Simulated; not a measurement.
**The vacancy V_K (site 1) in K2MoO4 (C2/m) at charge 0**

Wanted: the geometry of V_K (site 1) at charge 0 in K2MoO4 (C2/m), and the states that it brings. We take a cell of 56 host atoms with 1 K taken out.

Method: plane-wave PAW DFT, PBEsol; relaxation and single points of a defect supercell.

## 1. Set-up

The cell holds 55 atoms: 15 K, 8 Mo and 32 O. Cell: a = 9.638 Å, b = 11.282 Å, c = 13.703 Å, α = 44.1°, β = 91.4°, γ = 81.4°. It derives from K2MoO4 (space group C2/m). Nearest the centre at fractional (0.296, 0.453, 0.704): O41 at 2.65 Å, O37 at 2.75 Å, O25 at 2.75 Å, O45 at 2.75 Å, O35 at 2.91 Å, O28 at 2.91 Å, O51 at 3.20 Å, O48 at 3.20 Å.

Known beforehand: the electronic dielectric constant, (2.71, 2.75, 2.72), and the static one, principal values (5.40, 6.49, 13.84), from a response run on this crystal (DFPT, PBEsol) at that run's own cell.

The cell's shortest repeat is 9.6 Å.

The total moment is held at 1 μB.

## 2. Relaxing the atoms, PBEsol

Random displacements of about 0.05 Å break the site symmetry at the start, so that the relaxation can reach a distorted minimum if there is one. Forces are taken at one point at (¼, ¼, ¼). The electron count is odd, so at least one spin is unpaired; this run locks the moment at 1 μB.

File q0_M1.relax/input.yaml:

```yaml
crystal:
  lattice:
    - [-3.24276049, 6.0559037, 6.76040207]
    - [9.04886798, 0.0, 6.73828767]
    - [12.29162847, 6.0559037, -0.0221144]
  atoms:
    - { symbol: K, position: [0.13761593, 0.62723073, 0.36238407] }
    - { symbol: K, position: [0.13761593, 0.62723073, 0.86238407] }
    - { symbol: K, position: [0.63761593, 0.12723073, 0.36238407] }
    - { symbol: K, position: [0.63761593, 0.12723073, 0.86238407] }
    - { symbol: K, position: [0.36238407, 0.87276927, 0.13761593] }
    - { symbol: K, position: [0.36238407, 0.87276927, 0.63761593] }
    - { symbol: K, position: [0.86238407, 0.37276927, 0.13761593] }
    - { symbol: K, position: [0.86238407, 0.37276927, 0.63761593] }
    - { symbol: K, position: [0.20372179, 0.04731594, 0.29627821] }
    - { symbol: K, position: [0.20372179, 0.04731594, 0.79627821] }
    - { symbol: K, position: [0.70372179, 0.54731594, 0.29627821] }
    - { symbol: K, position: [0.70372179, 0.54731594, 0.79627821] }
    - { symbol: K, position: [0.29627821, 0.45268406, 0.20372179] }
    - { symbol: K, position: [0.29627821, 0.45268406, 0.70372179] }
    - { symbol: K, position: [0.79627821, 0.95268406, 0.20372179] }
    - { symbol: K, position: [0.79627821, 0.95268406, 0.70372179] }
    - { symbol: Mo, position: [0.47504714, 0.29941831, 0.02495286] }
    - { symbol: Mo, position: [0.47504714, 0.29941831, 0.52495286] }
    - { symbol: Mo, position: [0.97504714, 0.79941831, 0.02495286] }
    - { symbol: Mo, position: [0.97504714, 0.79941831, 0.52495286] }
    - { symbol: Mo, position: [0.02495286, 0.20058169, 0.47504714] }
    - { symbol: Mo, position: [0.02495286, 0.20058169, 0.97504714] }
    - { symbol: Mo, position: [0.52495286, 0.70058169, 0.47504714] }
    - { symbol: Mo, position: [0.52495286, 0.70058169, 0.97504714] }
    - { symbol: O, position: [0.41436176, 0.51096924, 0.34694589] }
    - { symbol: O, position: [0.41436176, 0.51096924, 0.84694589] }
    - { symbol: O, position: [0.91436176, 0.01096924, 0.34694589] }
    - { symbol: O, position: [0.91436176, 0.01096924, 0.84694589] }
    - { symbol: O, position: [0.34694589, 0.72772311, 0.41436176] }
    - { symbol: O, position: [0.34694589, 0.72772311, 0.91436176] }
    - { symbol: O, position: [0.84694589, 0.22772311, 0.41436176] }
    - { symbol: O, position: [0.84694589, 0.22772311, 0.91436176] }
    - { symbol: O, position: [0.08563824, 0.98903076, 0.15305411] }
    - { symbol: O, position: [0.08563824, 0.98903076, 0.65305411] }
    - { symbol: O, position: [0.58563824, 0.48903076, 0.15305411] }
    - { symbol: O, position: [0.58563824, 0.48903076, 0.65305411] }
    - { symbol: O, position: [0.15305411, 0.77227689, 0.08563824] }
    - { symbol: O, position: [0.15305411, 0.77227689, 0.58563824] }
    - { symbol: O, position: [0.65305411, 0.27227689, 0.08563824] }
    - { symbol: O, position: [0.65305411, 0.27227689, 0.58563824] }
    - { symbol: O, position: [0.13656592, 0.22467252, 0.36343408] }
    - { symbol: O, position: [0.13656592, 0.22467252, 0.86343408] }
    - { symbol: O, position: [0.63656592, 0.72467252, 0.36343408] }
    - { symbol: O, position: [0.63656592, 0.72467252, 0.86343408] }
    - { symbol: O, position: [0.36343408, 0.27532748, 0.13656592] }
    - { symbol: O, position: [0.36343408, 0.27532748, 0.63656592] }
    - { symbol: O, position: [0.86343408, 0.77532748, 0.13656592] }
    - { symbol: O, position: [0.86343408, 0.77532748, 0.63656592] }
    - { symbol: O, position: [0.47534799, 0.14239928, 0.02465201] }
    - { symbol: O, position: [0.47534799, 0.14239928, 0.52465201] }
    - { symbol: O, position: [0.97534799, 0.64239928, 0.02465201] }
    - { symbol: O, position: [0.97534799, 0.64239928, 0.52465201] }
    - { symbol: O, position: [0.02465201, 0.35760072, 0.47534799] }
    - { symbol: O, position: [0.02465201, 0.35760072, 0.97534799] }
    - { symbol: O, position: [0.52465201, 0.85760072, 0.47534799] }
    - { symbol: O, position: [0.52465201, 0.85760072, 0.97534799] }
  supercell: [1, 1, 1]
  defects: [{ vacancy: 13 }]
basis:
  ecutwfc: 420
  xc_grid: 2
hamiltonian:
  xc: pbesol
kpoints:
  mp_grid: { grid: [1, 1, 1], shift: [0.25, 0.25, 0.25] }
magnetization:
  spin_polarized: true
  initial_magnetization: 1
  spin_locking: { lock_magnetization: hard }
scf:
  occupations: { method: fixed }
  max_iter: 60
output:
  forces: true
  charged_corrections:
    epsilon: [2.71, 2.75, 2.72]
    static_epsilon: [[6.43, 0.0, -0.24], [0.0, 13.84, 0.0], [-0.24, 0.0, 5.46]]
relax:
  f_tol: 0.02
  max_steps: 80
  random_displacement: { amplitude: 0.05, seed: 2060 }
checkpoint:
  write: "../q0_M1.relax.run"
  compress: false
  write_wavefunctions: true
  write_every: 100000
```

Started as:

```bash
> dft run input.yaml --threads 4 --pin off --max-ram 7536MiB --backend cpu --events-out ev --progress --plain --runs-dir out
```

Numbers of over 12 decimals in the logs are rounded to 6 here.

The log of the run:

```text
[... repeated set-up lines and file paths are left out, and long positions are rounded to six places ...]
Engine: dft, aarch64-unknown-linux-gnu
Pseudopotentials: kind: paw
Pseudopotential: K, paw, valence charge 9, recommended cutoff 420 eV (normal), K.paw
Pseudopotential: Mo, paw, valence charge 14, recommended cutoff 420 eV (normal), Mo.paw
Pseudopotential: O, paw, valence charge 6, recommended cutoff 420 eV (normal), O.paw
Functional definition: PBEsol
  exchange = pbesol_x
  correlation = pbesol_c
Crystal: 55 atoms, lattice volume = 1005.578 Å³
Basis set: ecut = 420 eV, 19613 PW (Γ), exchange–correlation on 144×160×192 points (8 copies of the dense FFT grid, shifted against one another)
Bands: 275, of which v1, the nominal top of the filled ones, is band 220 counted from 1 (219 counted from 0)
Symmetry: 1 space group operations
k-points: 1
Non-local potential: K, projectors of the file, l = 0: 3, l = 1: 2, l = 2: 2
Non-local potential: Mo, projectors of the file, l = 0: 3, l = 1: 2, l = 2: 2, l = 3: 1
Non-local potential: O, projectors of the file, l = 0: 2, l = 1: 2, l = 2: 1
PAW form: soft (Blöchl's): semilocal exchange-correlation on the pseudo side does not see the compensation charge
PAW frozen core: K, regenerated for the run's functional, and the local potential with it (the file was generated under x = pbe(κ = 0.804, μ = 0.219515), c = pbe(β = 0.066725))
PAW frozen core: Mo, regenerated for the run's functional, and the local potential with it (the file was generated under x = pbe(κ = 0.804, μ = 0.219515), c = pbe(β = 0.066725))
PAW frozen core: O, regenerated for the run's functional, and the local potential with it (the file was generated under x = pbe(κ = 0.804, μ = 0.219515), c = pbe(β = 0.066725))
PAW one-centre angular grid: K, 110 points (default); XC on 64 Gauss nodes
PAW one-centre angular grid: Mo, 590 points (default); XC on 64 Gauss nodes
PAW one-centre angular grid: O, 110 points (default); XC on 64 Gauss nodes
Initial density: superposition of atomic densities (chi_scale 0.1, normalization cell, long waves kept (reshape's long-wave potential 0.40 eV rms))
Starting moments: Σ|m| = 1 μB on 55 of 55 sites
Initial wavefunctions: pseudopotential atomic-orbital guess
Functional: x = pbesol(κ = 0.804, μ = 0.123457), c = pbesol(β = 0.046)
SCF iter   1: F=—  HF=-79937.707397 eV  |F-HF|=—  |Δ(HF+E_count)|=         —  Δρ=4.30e-2 (↑4.10e-2 ↓4.30e-2)  dr2=1.46e2  dr2_m=4.08e-1  M=1.000 μB ∫|m|=1.078 μB  β_m=0.30  ethr=3.10e-3  ⟨swp⟩=6.0  Hψ=1636  notcnv=0  defer=98
preconditioner: auto → Resta (q_TF=auto, 2.376 Å⁻¹)  ε∞=3.4  [insulator: Δε(μ)=0.049 eV  Ē_g=14.024 eV  n_scr=232 (ndim 8)  ℏωp=21.7 eV  f_vac=0.022  ε∞_Penn≈3.4]
spin=Collinear: Resta preconditioning applied to the charge; magnetization (m = ρ↑ − ρ↓) channel mixes plain (no charge-response kernel on spin).
SCF iter   2: F=—  HF=-79909.319863 eV  |F-HF|=—  |Δ(HF+E_count)|=    2.84e1  Δρ=2.56e-2 (↑2.21e-2 ↓2.56e-2)  dr2=3.61e1  dr2_m=2.93e-1  M=1.000 μB ∫|m|=1.123 μB  β_m=0.39  ethr=3.10e-3  ⟨swp⟩=3.5  Hψ=1034  notcnv=0  defer=104
SCF iter   3: F=—  HF=-79901.746201 eV  |F-HF|=—  |Δ(HF+E_count)|=    7.57e0  Δρ=2.39e-2 (↑1.28e-2 ↓2.39e-2)  dr2=1.65e1  dr2_m=5.61e-1  M=1.000 μB ∫|m|=1.188 μB  β_m=0.38  ethr=3.10e-3  ⟨swp⟩=3.0  Hψ=847  notcnv=0  defer=102
SCF iter   4: F=—  HF=-79899.595968 eV  |F-HF|=—  |Δ(HF+E_count)|=    2.15e0  Δρ=1.82e-2 (↑7.66e-3 ↓1.82e-2)  dr2=7.81e0  dr2_m=5.59e-1  M=1.000 μB ∫|m|=1.237 μB  β_m=0.40  ethr=3.10e-3  ⟨swp⟩=2.0  Hψ=937  notcnv=0  defer=102
SCF iter   5: F=—  HF=-79899.209721 eV  |F-HF|=—  |Δ(HF+E_count)|=   3.86e-1  Δρ=1.36e-2 (↑7.06e-3 ↓1.36e-2)  dr2=4.73e0  dr2_m=2.10e-1  M=1.000 μB ∫|m|=1.232 μB  β_m=0.36  ethr=1.78e-3  ⟨swp⟩=2.0  Hψ=864  notcnv=0  defer=103
SCF iter   6: F=—  HF=-79898.730528 eV  |F-HF|=—  |Δ(HF+E_count)|=   4.79e-1  Δρ=1.44e-2 (↑3.42e-3 ↓1.44e-2)  dr2=4.01e0  dr2_m=4.40e-1  M=1.000 μB ∫|m|=1.296 μB  β_m=0.43  ethr=1.08e-3  ⟨swp⟩=2.0  Hψ=745  notcnv=0  defer=103
SCF iter   7: F=—  HF=-79898.781782 eV  |F-HF|=—  |Δ(HF+E_count)|=   5.13e-2  Δρ=1.43e-2 (↑3.70e-3 ↓1.43e-2)  dr2=3.73e0  dr2_m=3.98e-1  M=1.000 μB ∫|m|=1.262 μB  β_m=0.39  ethr=9.14e-4  ⟨swp⟩=2.0  Hψ=625  notcnv=0  defer=102
SCF iter   8: F=—  HF=-79898.706154 eV  |F-HF|=—  |Δ(HF+E_count)|=   7.56e-2  Δρ=1.11e-2 (↑1.80e-3 ↓1.11e-2)  dr2=2.13e0  dr2_m=2.54e-1  M=1.000 μB ∫|m|=1.293 μB  β_m=0.34  ethr=8.49e-4  ⟨swp⟩=2.0  Hψ=454  notcnv=0  defer=102
SCF iter   9: F=—  HF=-79898.653081 eV  |F-HF|=—  |Δ(HF+E_count)|=   5.31e-2  Δρ=1.16e-2 (↑1.32e-3 ↓1.16e-2)  dr2=2.27e0  dr2_m=2.88e-1  M=1.000 μB ∫|m|=1.290 μB  β_m=0.32  ethr=4.85e-4  ⟨swp⟩=2.0  Hψ=596  notcnv=0  defer=105
SCF iter  10: F=—  HF=-79898.605771 eV  |F-HF|=—  |Δ(HF+E_count)|=   4.73e-2  Δρ=1.21e-2 (↑1.15e-3 ↓1.21e-2)  dr2=2.51e0  dr2_m=3.17e-1  M=1.000 μB ∫|m|=1.302 μB  β_m=0.31  ethr=4.85e-4  ⟨swp⟩=1.0  Hψ=450  notcnv=0  defer=102
SCF iter  11: F=—  HF=-79898.647548 eV  |F-HF|=—  |Δ(HF+E_count)|=   4.18e-2  Δρ=1.22e-2 (↑8.58e-4 ↓1.22e-2)  dr2=2.38e0  dr2_m=3.29e-1  M=1.000 μB ∫|m|=1.287 μB  β_m=0.28  ethr=4.85e-4  ⟨swp⟩=1.0  Hψ=450  notcnv=0  defer=102
SCF iter  12: F=—  HF=-79898.589015 eV  |F-HF|=—  |Δ(HF+E_count)|=   5.85e-2  Δρ=6.88e-3 (↑5.97e-4 ↓6.88e-3)  dr2=7.44e-1  dr2_m=1.07e-1  M=1.000 μB ∫|m|=1.258 μB  β_m=0.48  ethr=4.85e-4  ⟨swp⟩=1.0  Hψ=588  notcnv=0  defer=101
SCF iter  13: F=—  HF=-79898.589672 eV  |F-HF|=—  |Δ(HF+E_count)|=   6.56e-4  Δρ=7.97e-3 (↑9.48e-4 ↓7.97e-3)  dr2=1.07e0  dr2_m=1.35e-1  M=1.000 μB ∫|m|=1.284 μB  β_m=0.33  ethr=1.69e-4  ⟨swp⟩=2.0  Hψ=463  notcnv=0  defer=101
SCF iter  14: F=—  HF=-79898.578379 eV  |F-HF|=—  |Δ(HF+E_count)|=   1.13e-2  Δρ=8.00e-3 (↑4.70e-4 ↓8.00e-3)  dr2=1.02e0  dr2_m=1.47e-1  M=1.000 μB ∫|m|=1.261 μB  β_m=0.31  ethr=1.69e-4  ⟨swp⟩=2.0  Hψ=452  notcnv=0  defer=101
SCF iter  15: F=—  HF=-79898.583331 eV  |F-HF|=—  |Δ(HF+E_count)|=   4.95e-3  Δρ=8.27e-3 (↑3.20e-4 ↓8.27e-3)  dr2=1.25e0  dr2_m=1.51e-1  M=1.000 μB ∫|m|=1.283 μB  β_m=0.20  ethr=1.69e-4  ⟨swp⟩=1.0  Hψ=450  notcnv=0  defer=100
SCF iter  16: F=—  HF=-79898.575238 eV  |F-HF|=—  |Δ(HF+E_count)|=   8.09e-3  Δρ=4.59e-3 (↑2.76e-4 ↓4.59e-3)  dr2=3.70e-1  dr2_m=4.70e-2  M=1.000 μB ∫|m|=1.258 μB  β_m=0.29  ethr=1.69e-4  ⟨swp⟩=1.0  Hψ=450  notcnv=0  defer=100
SCF iter  17: F=—  HF=-79898.575660 eV  |F-HF|=—  |Δ(HF+E_count)|=   4.22e-4  Δρ=5.47e-3 (↑1.97e-4 ↓5.47e-3)  dr2=5.36e-1  dr2_m=6.79e-2  M=1.000 μB ∫|m|=1.263 μB  β_m=0.33  ethr=8.42e-5  ⟨swp⟩=1.0  Hψ=450  notcnv=0  defer=100
[...]
SCF iter  11: F=—  HF=-79899.996558 eV  |F-HF|=—  |Δ(HF+E_count)|=   4.27e-7  Δρ=1.54e-4 (↑1.40e-5 ↓1.54e-4)  dr2=4.65e-4  dr2_m=5.36e-5  M=1.000 μB ∫|m|=1.249 μB  β_m=0.27  ethr=8.13e-8  ⟨swp⟩=1.0  Hψ=464  notcnv=0  defer=86
SCF iter  12: F=—  HF=-79899.996551 eV  |F-HF|=—  |Δ(HF+E_count)|=   7.07e-6  Δρ=6.90e-5 (↑8.06e-6 ↓6.90e-5)  dr2=9.39e-5  dr2_m=1.10e-5  M=1.000 μB ∫|m|=1.249 μB  β_m=0.39  ethr=8.13e-8  ⟨swp⟩=1.0  Hψ=464  notcnv=0  defer=86
SCF iter  13: F=—  HF=-79899.996774 eV  |F-HF|=—  |Δ(HF+E_count)|=   2.23e-4  Δρ=6.49e-5 (↑5.91e-6 ↓6.49e-5)  dr2=7.84e-5  dr2_m=9.39e-6  M=1.000 μB ∫|m|=1.249 μB  β_m=0.27  ethr=2.14e-8  ⟨swp⟩=1.0  Hψ=511  notcnv=0  defer=88
SCF iter  14: F=—  HF=-79899.996773 eV  |F-HF|=—  |Δ(HF+E_count)|=   4.84e-7  Δρ=3.33e-5 (↑4.50e-6 ↓3.33e-5)  dr2=2.13e-5  dr2_m=2.44e-6  M=1.000 μB ∫|m|=1.249 μB  β_m=0.22  ethr=1.79e-8  ⟨swp⟩=1.0  Hψ=464  notcnv=0  defer=88
SCF iter  15: F=—  HF=-79899.996773 eV  |F-HF|=—  |Δ(HF+E_count)|=   2.14e-8  Δρ=2.83e-6 (↑2.31e-6 ↓2.83e-6)  dr2=1.92e-7  dr2_m=1.32e-8  M=1.000 μB ∫|m|=1.249 μB  β_m=0.23  ethr=4.86e-9  ⟨swp⟩=1.0  Hψ=464  notcnv=0  defer=88
SCF iter  16: F=—  HF=-79899.996773 eV  |F-HF|=—  |Δ(HF+E_count)|=   9.77e-8  Δρ=2.17e-6 (↑1.15e-6 ↓2.17e-6)  dr2=1.02e-7  dr2_m=9.63e-9  M=1.000 μB ∫|m|=1.249 μB  β_m=0.23  ethr=2.28e-11  ⟨swp⟩=3.0  Hψ=1416  notcnv=0
iter 17 did not close the SCF: its close was put off for a magnetic moment that had not settled (scf_convergence_deferred on its scf_iter line)
SCF iter  17: F=-79899.996773 eV  HF=-79899.996773 eV  |F-HF|=1.16e-8  |Δ(HF+E_count)|=   3.93e-8  Δρ=1.01e-6 (↑6.54e-7 ↓1.01e-6)  dr2=2.39e-8  dr2_m=1.40e-9  M=1.000 μB ∫|m|=1.249 μB  β_m=0.26  ethr=2.28e-11  ⟨swp⟩=2.0  Hψ=997  notcnv=0
iter 18 did not close the SCF: its close was put off for a magnetic moment that had not settled (scf_convergence_deferred on its scf_iter line)
SCF iter  18: F=-79899.996773 eV  HF=-79899.996773 eV  |F-HF|=3.66e-8  |Δ(HF+E_count)|=   1.16e-8  Δρ=1.73e-6 (↑5.02e-7 ↓1.73e-6)  dr2=6.13e-8  dr2_m=6.80e-9  M=1.000 μB ∫|m|=1.249 μB  β_m=0.24  ethr=5.45e-12  ⟨swp⟩=1.0  Hψ=1168  notcnv=0  recentre
iter 19 did not close the SCF: its close was put off for a magnetic moment that had not settled (scf_convergence_deferred on its scf_iter line)
SCF iter  19: F=-79899.996773 eV  HF=-79899.996773 eV  |F-HF|=1.49e-8  |Δ(HF+E_count)|=   2.33e-9  Δρ=1.37e-6 (↑4.66e-7 ↓1.37e-6)  dr2=3.44e-8  dr2_m=3.39e-9  M=1.000 μB ∫|m|=1.249 μB  β_m=0.19  ethr=5.45e-12  ⟨swp⟩=1.0  Hψ=1027  notcnv=0
iter 20 did not close the SCF: its close was put off for a magnetic moment that had not settled (scf_convergence_deferred on its scf_iter line)
SCF iter  20: F=-79899.996773 eV  HF=-79899.996773 eV  |F-HF|=5.59e-9  |Δ(HF+E_count)|=   8.09e-9  Δρ=7.35e-7 (↑1.65e-7 ↓7.35e-7)  dr2=1.01e-8  dr2_m=1.19e-9  M=1.000 μB ∫|m|=1.249 μB  β_m=0.21  ethr=5.45e-12  ⟨swp⟩=1.0  Hψ=1068  notcnv=0
SCF iter  21: F=-79899.996773 eV  HF=-79899.996773 eV  |F-HF|=3.49e-10  |Δ(HF+E_count)|=   1.72e-9  Δρ=1.64e-7 (↑8.98e-8 ↓1.64e-7)  dr2=6.85e-10  dr2_m=5.92e-11  M=1.000 μB ∫|m|=1.249 μB  ethr=2.31e-12  ⟨swp⟩=1.0  Hψ=1022  notcnv=0
SCF 9 converged in 21 iterations: F = -79899.996773 eV  dr2 = 6.85e-10
relax step   9: F+E_penalty+E_count = -79899.99677346 eV  Δ(F+E_penalty+E_count) = -1.668e-5 eV  max|allowed force component| = 1.180e-2 eV/Å  Δτ_max = 0.0197 Å  (21 SCF iters, accepted)
NSCF: frozen V_eff on 1 k-points
the band table was solved once a step of the walk had ended and its energy, with any forces and stress, was formed, with the checks that follow a solve (2326 applications of the Hamiltonian). They found nothing against the state; [...]
SCF converged after 21 iterations
Stability checked in part: among states of this total moment the steps that led to this state did not find it unstable. No probe was made; neither looks for a lower state of another moment (fixed_total_moment; see scf.lower_state_search)
Magnetization: 1.0000 μB (220.0000 up, 219.0000 down)
Absolute magnetization: 1.2489 μB (∫|ρ↑−ρ↓|, with the PAW one-centre terms)
Spin contamination: 0.0016 ħ² per cell (⟨S²⟩ above its minimum at these occupations)
Per-site moments (μB) at R_I (Å): [(1.6953337198787357e-5, 1.096394), (-0.000237659, 1.102036), (-0.000125491, 1.096875), [... 52 left out ...]
Free energy (F): -79899.996773 eV
Harris-Foulkes:  -79899.996773 eV  (|F-HF|=3.49e-10)
Internal energy: -79899.996773 eV  (E = F + TS)
E sigma→0 (E₀):  -79899.996773 eV
Fermi energy:    3.110766 (↑ 3.033605, ↓ 3.110766) eV
--- Per-component energies (eV) ---
  E_band       = -4299.018902
  E_kinetic    = 12885.060227
  E_local      = -36937.369041  (includes V_loc(G=0)·N_el)
  E_nonlocal   = 2891.191294
  E_hartree    = 13417.988563
  E_xc         = -5775.038682
  E_vxc        = -7248.357738  (∫ρ·V_xc dr)
  E_paw        = -41436.664558  (= ΣΔE_a)
  E_vpaw       = -2725.598700  (= ΣTr[D̂ρ^β])
  E_aug_tail   = 0.078390  (compensation charges beyond the density's cutoff)
  E_ewald      = -24949.664852
  E_core_change = 4.421885  (= ΣΔE_core)
  E_smearing   = -0.000000  (= −TS)
  E_closure    = 0.000000  (closes the sum)
  Σ components = -79899.996773   (vs F -79899.996773, Δ=0.00e0)
--- Forces (eV/Å), atoms counted from 1 ---
  atom   1  K      0.00003308     0.00220364    -0.00230531
  atom   2  K     -0.00037940     0.00001881     0.00178606
  [... 16 atoms left out ...]
  atom  19  Mo     0.01047223     0.01180136    -0.00327334
  [... 2 atoms left out ...]
  atom  22  Mo    -0.00343242    -0.00076921     0.01150268
  [... 2 atoms left out ...]
  atom  25  O      0.00133968     0.00478306    -0.00577988
  [... 2 atoms left out ...]
  atom  28  O     -0.00112434    -0.00428519    -0.00384847
  [... 6 atoms left out ...]
  atom  35  O     -0.00389875     0.00389198    -0.00308081
  [... 1 atom left out ...]
  atom  37  O     -0.00218719     0.00157999     0.00237072
  [... 3 atoms left out ...]
  atom  41  O     -0.00012639    -0.00050396    -0.00345608
  [... 3 atoms left out ...]
  atom  45  O      0.00048692    -0.00030668    -0.00318601
  [... 2 atoms left out ...]
  atom  48  O     -0.00615605     0.00081759    -0.00310553
  [... 2 atoms left out ...]
  atom  51  O     -0.00630941    -0.00611455    -0.00290729
  [... 4 atoms left out ...]
  max |Σ_I F_I| component: 9.92e-6 eV/Å
--- Band table (eV) ---
  k-point 0 ↑: bands = ["-57.0020", "-56.9939", "-56.9831", "-56.9513", [... 267 left out ...] "11.6299", "11.7136", "11.7569", "11.7916"]
  k-point 0 ↓: bands = ["-57.0070", "-56.9982", "-56.9969", "-56.9625", [... 267 left out ...] "11.6349", "11.7240", "11.7646", "11.7972"]
--- Relaxed structure (9 steps of the walk, 9 accepted, 0 SCFs on fresh bases) ---
  F+E_penalty+E_count = -79899.99677346 eV   max|allowed force component| = 1.180e-2 eV/Å
  atoms:
    - { symbol: K, position: [0.157617, 0.601448, 0.401465] }
    - { symbol: K, position: [0.140214, 0.620619, 0.857497] }
    [... 16 atoms left out ...]
    - { symbol: Mo, position: [0.973764, 0.802107, 0.523949] }
    [... 2 atoms left out ...]
    - { symbol: Mo, position: [0.532578, 0.700545, 0.476300] }
    [... 2 atoms left out ...]
    - { symbol: O, position: [0.420877, 0.510143, 0.848020] }
    [... 2 atoms left out ...]
    - { symbol: O, position: [0.357034, 0.740189, 0.402255] }
    [... 6 atoms left out ...]
    - { symbol: O, position: [0.594302, 0.490166, 0.653225] }
    [... 1 atom left out ...]
    - { symbol: O, position: [0.153030, 0.787710, 0.570486] }
    [... 3 atoms left out ...]
    - { symbol: O, position: [0.139478, 0.205305, 0.879835] }
    [... 3 atoms left out ...]
    - { symbol: O, position: [0.362977, 0.265289, 0.629959] }
    [... 2 atoms left out ...]
    - { symbol: O, position: [0.483270, 0.131189, 0.039306] }
    [... 2 atoms left out ...]
    - { symbol: O, position: [0.966170, 0.647988, 0.521493] }
    [... 4 atoms left out ...]
```

Elapsed: 6.5 min, on 4 threads of Arm Neoverse V2, shared host; peak memory 3.1 GiB; 26 min of CPU time.

Step by step:

```tsv
step	energy less that of the first step (eV)	largest force component (eV/Å)
1	0.0000	3.3164
2	-1.2522	0.9540
3	-1.3847	0.5168
4	-1.4130	0.2322
5	-1.4246	0.0904
6	-1.4259	0.0677
7	-1.4265	0.0204
8	-1.4265	0.0431
9	-1.4265	0.0118
```

The atoms that moved most (Å, from the sites as typed, ahead of the random displacement, the mean shift of all atoms taken out):

```tsv
atom	dx	dy	dz	length
K1	0.184	0.353	-0.042	0.401
K4	0.167	-0.319	-0.075	0.368
O45	-0.169	-0.047	-0.074	0.190
O28	-0.067	-0.017	0.150	0.165
O41	0.019	0.113	-0.114	0.161
O49	-0.146	-0.042	0.053	0.161
O46	-0.011	-0.143	-0.037	0.148
O37	-0.045	-0.096	0.101	0.147
```

The largest force component ends at 0.0118 eV/Å, within the tolerance of 0.02 eV/Å. The energy fell by 1.43 eV, counted from the randomly displaced start.

The atoms nearest to the centre after the run:

```tsv
atom	distance (Å)
O41	2.768
O25	2.780
O37	2.815
O45	2.933
O35	2.992
O28	3.060
O51	3.289
K1	3.289
K4	3.334
O48	3.349
```

(Continued in part 2 of 2.)

[Logs are printed without paths, hosts, clocks, repeated set-up lines and the standing remarks that a program may print on its own settings, such as how far it seeks lower states.]

[Hosts, paths, dates, database ids (printed as entryN), source tags and the programs' standing remarks are cut or masked in the printed files.]

[A defect's name tells the site on which it was built; relaxed atoms can leave that site.]

[For some hosts the program warned that the k-mesh of the response run may be too coarse for force constants and the static dielectric constant; such warnings are not shown here.]
